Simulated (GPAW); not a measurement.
# Optical response of TiS2, part 2 of 2

Aim: the dielectric function of TiS2, and the optical constants that follow from it. The cell comes from an older database entry, whose edges can differ from later determinations, mostly by under a per cent.

GPAW 26.7.0; DFT, LDA, plane-wave PAW (GPAW data sets), scalar-relativistic, RPA, optical limit.

So far. Step 2 (Ground state): There are states at the Fermi level within the smearing, so the occupations stay smeared and the carriers get a Drude term.

The database entry behind the starting cell is an old determination (1949), so it need not match the best structure at ambient conditions.

## 4. Dielectric function, RPA

Transitions between filled and empty bands, summed over the zone, give the optical response, so mesh, band count and broadening shape it.

The induced potential is part of this response.

This step: DFT, LDA, plane-wave PAW (GPAW data sets), scalar-relativistic, RPA, optical limit (GPAW 26.7.0).

Input file df.py:

```python
from gpaw.response.df import DielectricFunction

df = DielectricFunction('full.gpw', frequencies={'type': 'nonlinear', 'domega0': 0.03, 'omega2': 8},
                        ecut=50,
                        eta=0.1,
                        nbands=41,
                        rate=0.03,
                        txt='df.txt')
for direction in ['x', 'z']:
    df.get_dielectric_function(xc='RPA', direction=direction, filename=f'df_{direction}.csv')
```

On the command line:

```bash
> OMP_NUM_THREADS=1 python df.py
```

Numbers of over 12 decimals in the logs are rounded to 6 here.

Output:

```text
Using integrator: PointIntegrator
NonLinearFrequencyDescriptor(from 0.000 to 87.150 eV, 528 points)
Nonperiodic BCs:  [False False False]
Using integrator: PointIntegrator
NonLinearFrequencyDescriptor(from 0.000 to 87.150 eV, 528 points)
Nonperiodic BCs:  [False False False]
Using integrator: PointIntegrator

Calculating chi0 body with:
    Ground state adapter containing:
    Number of spins: 1
    Number of kpoints: 3888
    Number of irreducible kpoints: 394
    Number of completely occupied states: 9
    Number of partially occupied states: 14

    Linear response parametrization:
    q_c: [0.0, 0.0, 0.0]
    Number of frequency points: 528
    Planewave cutoff: 50.0
    Number of bands: 41
    Number of planewaves: 37
    Broadening (eta): 0.1

Integrating chi0 body.

Symmetries of q_c:
    Direct symmetries (Uq -> q): 12
    Indirect symmetries (TUq -> q): 0
In total 12 allowed symmetries.

394 groups of equivalent kpoints. 89.866255% reduction.

Integral kind: spectral function

Calculating chi0 optical extensions with:
    Ground state adapter containing:
    Number of spins: 1
    Number of kpoints: 3888
    Number of irreducible kpoints: 394
    Number of completely occupied states: 9
    Number of partially occupied states: 14

    Linear response parametrization:
    Number of frequency points: 528
    Planewave cutoff: 50.0
    Number of bands: 41
    Number of planewaves: 37
    Broadening (eta): 0.1
Integrating chi0 head and wings.

Symmetries of q_c:
    Direct symmetries (Uq -> q): 12
    Indirect symmetries (TUq -> q): 0
In total 12 allowed symmetries.

394 groups of equivalent kpoints. 89.866255% reduction.

Integral kind: spectral function wings

Calculating drude chi0 with:
    Number of frequency points:528
    Plasma frequency decay rate: 0.03 eV

    Ground state adapter containing:
    Number of spins: 1
    Number of kpoints: 3888
    Number of irreducible kpoints: 394
    Number of completely occupied states: 9
    Number of partially occupied states: 14

Symmetries of q_c:
    Direct symmetries (Uq -> q): 12
    Indirect symmetries (TUq -> q): 0
In total 12 allowed symmetries.

394 groups of equivalent kpoints. 89.866255% reduction.

Integral kind: intraband
Plasma frequency:
[[1.24+0.j 0.  -0.j 0.  +0.j]
 [0.  -0.j 1.24+0.j 0.  +0.j]
 [0.  +0.j 0.  +0.j 0.95+0.j]]
```

Wall time 1.7 min (1 thread of Arm Neoverse V1, shared host); peak memory 0.31 GiB.

Read-outs, printed or worked out from the files:

```
main peak of the optical conductivity above 1 eV, first axis : 4.589 eV
```

The Im ε by photon energy; read off at these points:

```
photon energy (eV)  E ∥ x  E ∥ z
              0.50   8.59   1.37
              0.81   14.9   4.43
              1.00   12.1   5.46
              1.31   18.2   6.89
              1.50   21.8   5.52
              1.66   24.4   5.22
              2.00   14.9   3.87
              2.50   6.07   2.63
              3.00   8.21   2.64
              3.50   8.87   3.91
              4.00   9.43   3.58
              4.29   10.1   3.88
              4.50   9.92   3.71
              5.00   7.57   3.79
              5.50   5.62   4.39
              6.00   4.90   3.79
              6.50   2.97   2.81
              7.00   1.85   4.03
              7.50   1.76   3.20
              8.00   2.26   3.70
              8.50   3.12   5.12
              9.00   3.83   7.09
              9.50   4.04   5.61
             10.00   3.50   4.08
             10.50   2.69   2.87
             11.00   2.55   2.94
             11.50   2.24   2.89
             12.00   2.06   2.20
             12.50   1.97   2.24
             13.00   1.80   2.07
             13.50   1.91   1.93
             14.00   1.78   2.08
             14.50   1.61   1.95
             15.00   1.30   1.63
             15.50   1.03   1.46
             16.00  0.950   1.21
             16.50  0.889   1.08
             17.00  0.900  0.867
             17.50  0.853  0.821
             18.00  0.896  0.953
             18.50  0.831  0.973
             19.00  0.744  0.913
             19.50  0.579  0.705
```

Table of Re ε by photon energy:

```
photon energy (eV)     E ∥ x   E ∥ z
                 1      19.2    8.70
                 2    -0.876    4.23
                 3      4.94    5.09
                 4      2.82    4.31
                 5     -1.75    3.87
                 6     -1.67    2.50
                 7    -0.704    2.81
                 8      1.39    3.21
                 9      1.26    1.74
                10    -0.514   -1.05
                11    -0.308   0.112
                12    -0.315  -0.283
                13    -0.258  -0.164
                14    -0.395  -0.211
                15    -0.554  -0.547
                16    -0.221  -0.429
                17   -0.0563  -0.213
                18  -0.00442  0.0495
                19    -0.139  -0.161
```

Refractive index n and extinction k against photon energy:

```
photon energy (eV)  n, E ∥ x  k, E ∥ x  n, E ∥ z  k, E ∥ z
                 1      4.57      1.32      3.08     0.887
                 2      2.65      2.81      2.23     0.866
                 3      2.70      1.52      2.33     0.567
                 4      2.52      1.87      2.23     0.803
                 5      1.73      2.18      2.15     0.879
                 6      1.32      1.85      1.88      1.01
                 7     0.798      1.16      1.96      1.03
                 8      1.42     0.795      2.01     0.919
                 9      1.63      1.18      2.13      1.67
                10      1.23      1.42      1.26      1.62
                11      1.06      1.20      1.24      1.19
                12     0.940      1.09     0.984      1.12
                13     0.883      1.02     0.979      1.06
                14     0.844      1.05     0.969      1.07
                15     0.654     0.991     0.765      1.06
                16     0.614     0.774     0.652     0.924
                17     0.650     0.692     0.583     0.744
                18     0.668     0.671     0.708     0.673
                19     0.556     0.669     0.619     0.737
```

The Im ε, E ∥ x by photon energy; read off at these points:

```
photon energy (eV)  without local fields  with local fields
               0.8                  15.5               14.9
               1.0                  12.8               12.1
               1.6                  25.6               24.1
               1.7                  24.7               24.0
               2.0                  14.7               14.9
               3.0                  8.32               8.21
               4.0                  10.2               9.43
               4.3                  10.8               10.1
               5.0                  7.67               7.57
               6.0                  4.86               4.90
               7.0                  1.85               1.85
               8.0                  2.34               2.26
               9.0                  4.56               3.83
               9.6                  5.25               4.10
              10.0                  4.47               3.50
              11.0                  4.14               2.55
              12.0                  3.16               2.06
              13.0                  2.42               1.80
              14.0                  1.84               1.78
              15.0                  1.09               1.30
              16.0                 0.718              0.950
              17.0                 0.554              0.900
              18.0                 0.411              0.896
              19.0                 0.248              0.744
```

Loss function −Im 1/ε at q → 0 against energy loss; read off at these points:

```
energy loss (eV)   E ∥ x   E ∥ z
            0.50  0.0212  0.0236
            1.00  0.0235  0.0518
            1.50  0.0320  0.0950
            2.00  0.0669   0.118
            2.50   0.132   0.102
            3.00  0.0894  0.0803
            3.50  0.0912  0.0914
            4.00  0.0973   0.114
            4.50   0.100   0.127
            5.00   0.125   0.129
            5.50   0.163   0.146
            6.00   0.183   0.184
            6.50   0.241   0.172
            7.00   0.473   0.167
            7.21   0.617   0.196
            7.50   0.497   0.167
            8.00   0.321   0.154
            8.50   0.260   0.118
            9.00   0.235   0.133
            9.50   0.241   0.178
           10.00   0.280   0.230
           10.50   0.343   0.327
           11.00   0.387   0.340
           11.50   0.434   0.339
           12.00   0.475   0.447
           12.50   0.501   0.446
           13.00   0.545   0.479
           13.50   0.523   0.517
           14.00   0.537   0.476
           14.50   0.573   0.496
           15.00   0.652   0.552
           15.50   0.858   0.641
           16.00   0.998   0.736
           16.50    1.10   0.838
           17.00    1.11    1.09
           17.50    1.17    1.22
           18.00    1.12    1.05
           18.50    1.20    1.02
           19.00    1.30    1.06
           19.50    1.72    1.37
```

At chosen wavelengths:

```
wavelength (nm)   n x    k x  R (%) x   1/α x   n z    k z  R (%) z  1/α z
            800  4.43  2.623     51.3   24 nm  2.52  1.101     25.9  58 nm
            633  2.72  2.860     50.6   18 nm  2.23  0.872     20.3  58 nm
            450  2.60  1.416     30.5   25 nm  2.22  0.601     17.2  60 nm
            405  2.68  1.538     32.6   21 nm  2.35  0.596     18.8  54 nm
            308  2.50  1.884     36.7   13 nm  2.22  0.802     19.4  31 nm
            248  1.73  2.182     43.3  9.0 nm  2.15  0.879     19.6  22 nm
            193  0.98  1.717     43.0  8.9 nm  1.81  0.805     15.2  19 nm
```

A polished face would reflect 30 % of daylight and look faintly orange (CIE x = 0.353, y = 0.348 under D65).

## 5. What came out

```yaml
main_peak_of_the_optical_conductivity_above_1_ev_first_axis: 4.59 eV
```

In words: At this level (LDA, RPA) TiS2 is a metal; it reflects 42 % at 550 nm for E ∥ x. A polished face would reflect 30 % of daylight and look faintly orange (CIE x = 0.353, y = 0.348 under D65). The carriers' damping of 0.03 eV is typed, not computed; it shapes the response at the lowest energies. The run has no spin polarisation; magnetic order or correlation, untested here, could change the spectrum. The sum runs over mesh points, so small or evenly spaced maxima can still be ripples of the mesh. In this version of GPAW the matrix elements of the optical limit are incomplete, which can lower ε − 1 by up to a tenth where first-row anions or d states rule, and shift it by more in d metals. GPAW's carrier term has the form −ωp²/(ω + i·rate)², which damps like twice the rate and fails at low energy, so the curves leave the lowest energies out.

[Machine, clock and banner lines and Python warnings are left out of the logs.]

[Logs are printed without paths, hosts, clocks, repeated set-up lines and the standing remarks that a program may print on its own settings, such as how far it seeks lower states.]

[Hosts, paths, dates, database ids (printed as entryN), source tags and the programs' standing remarks are cut or masked in the printed files.]
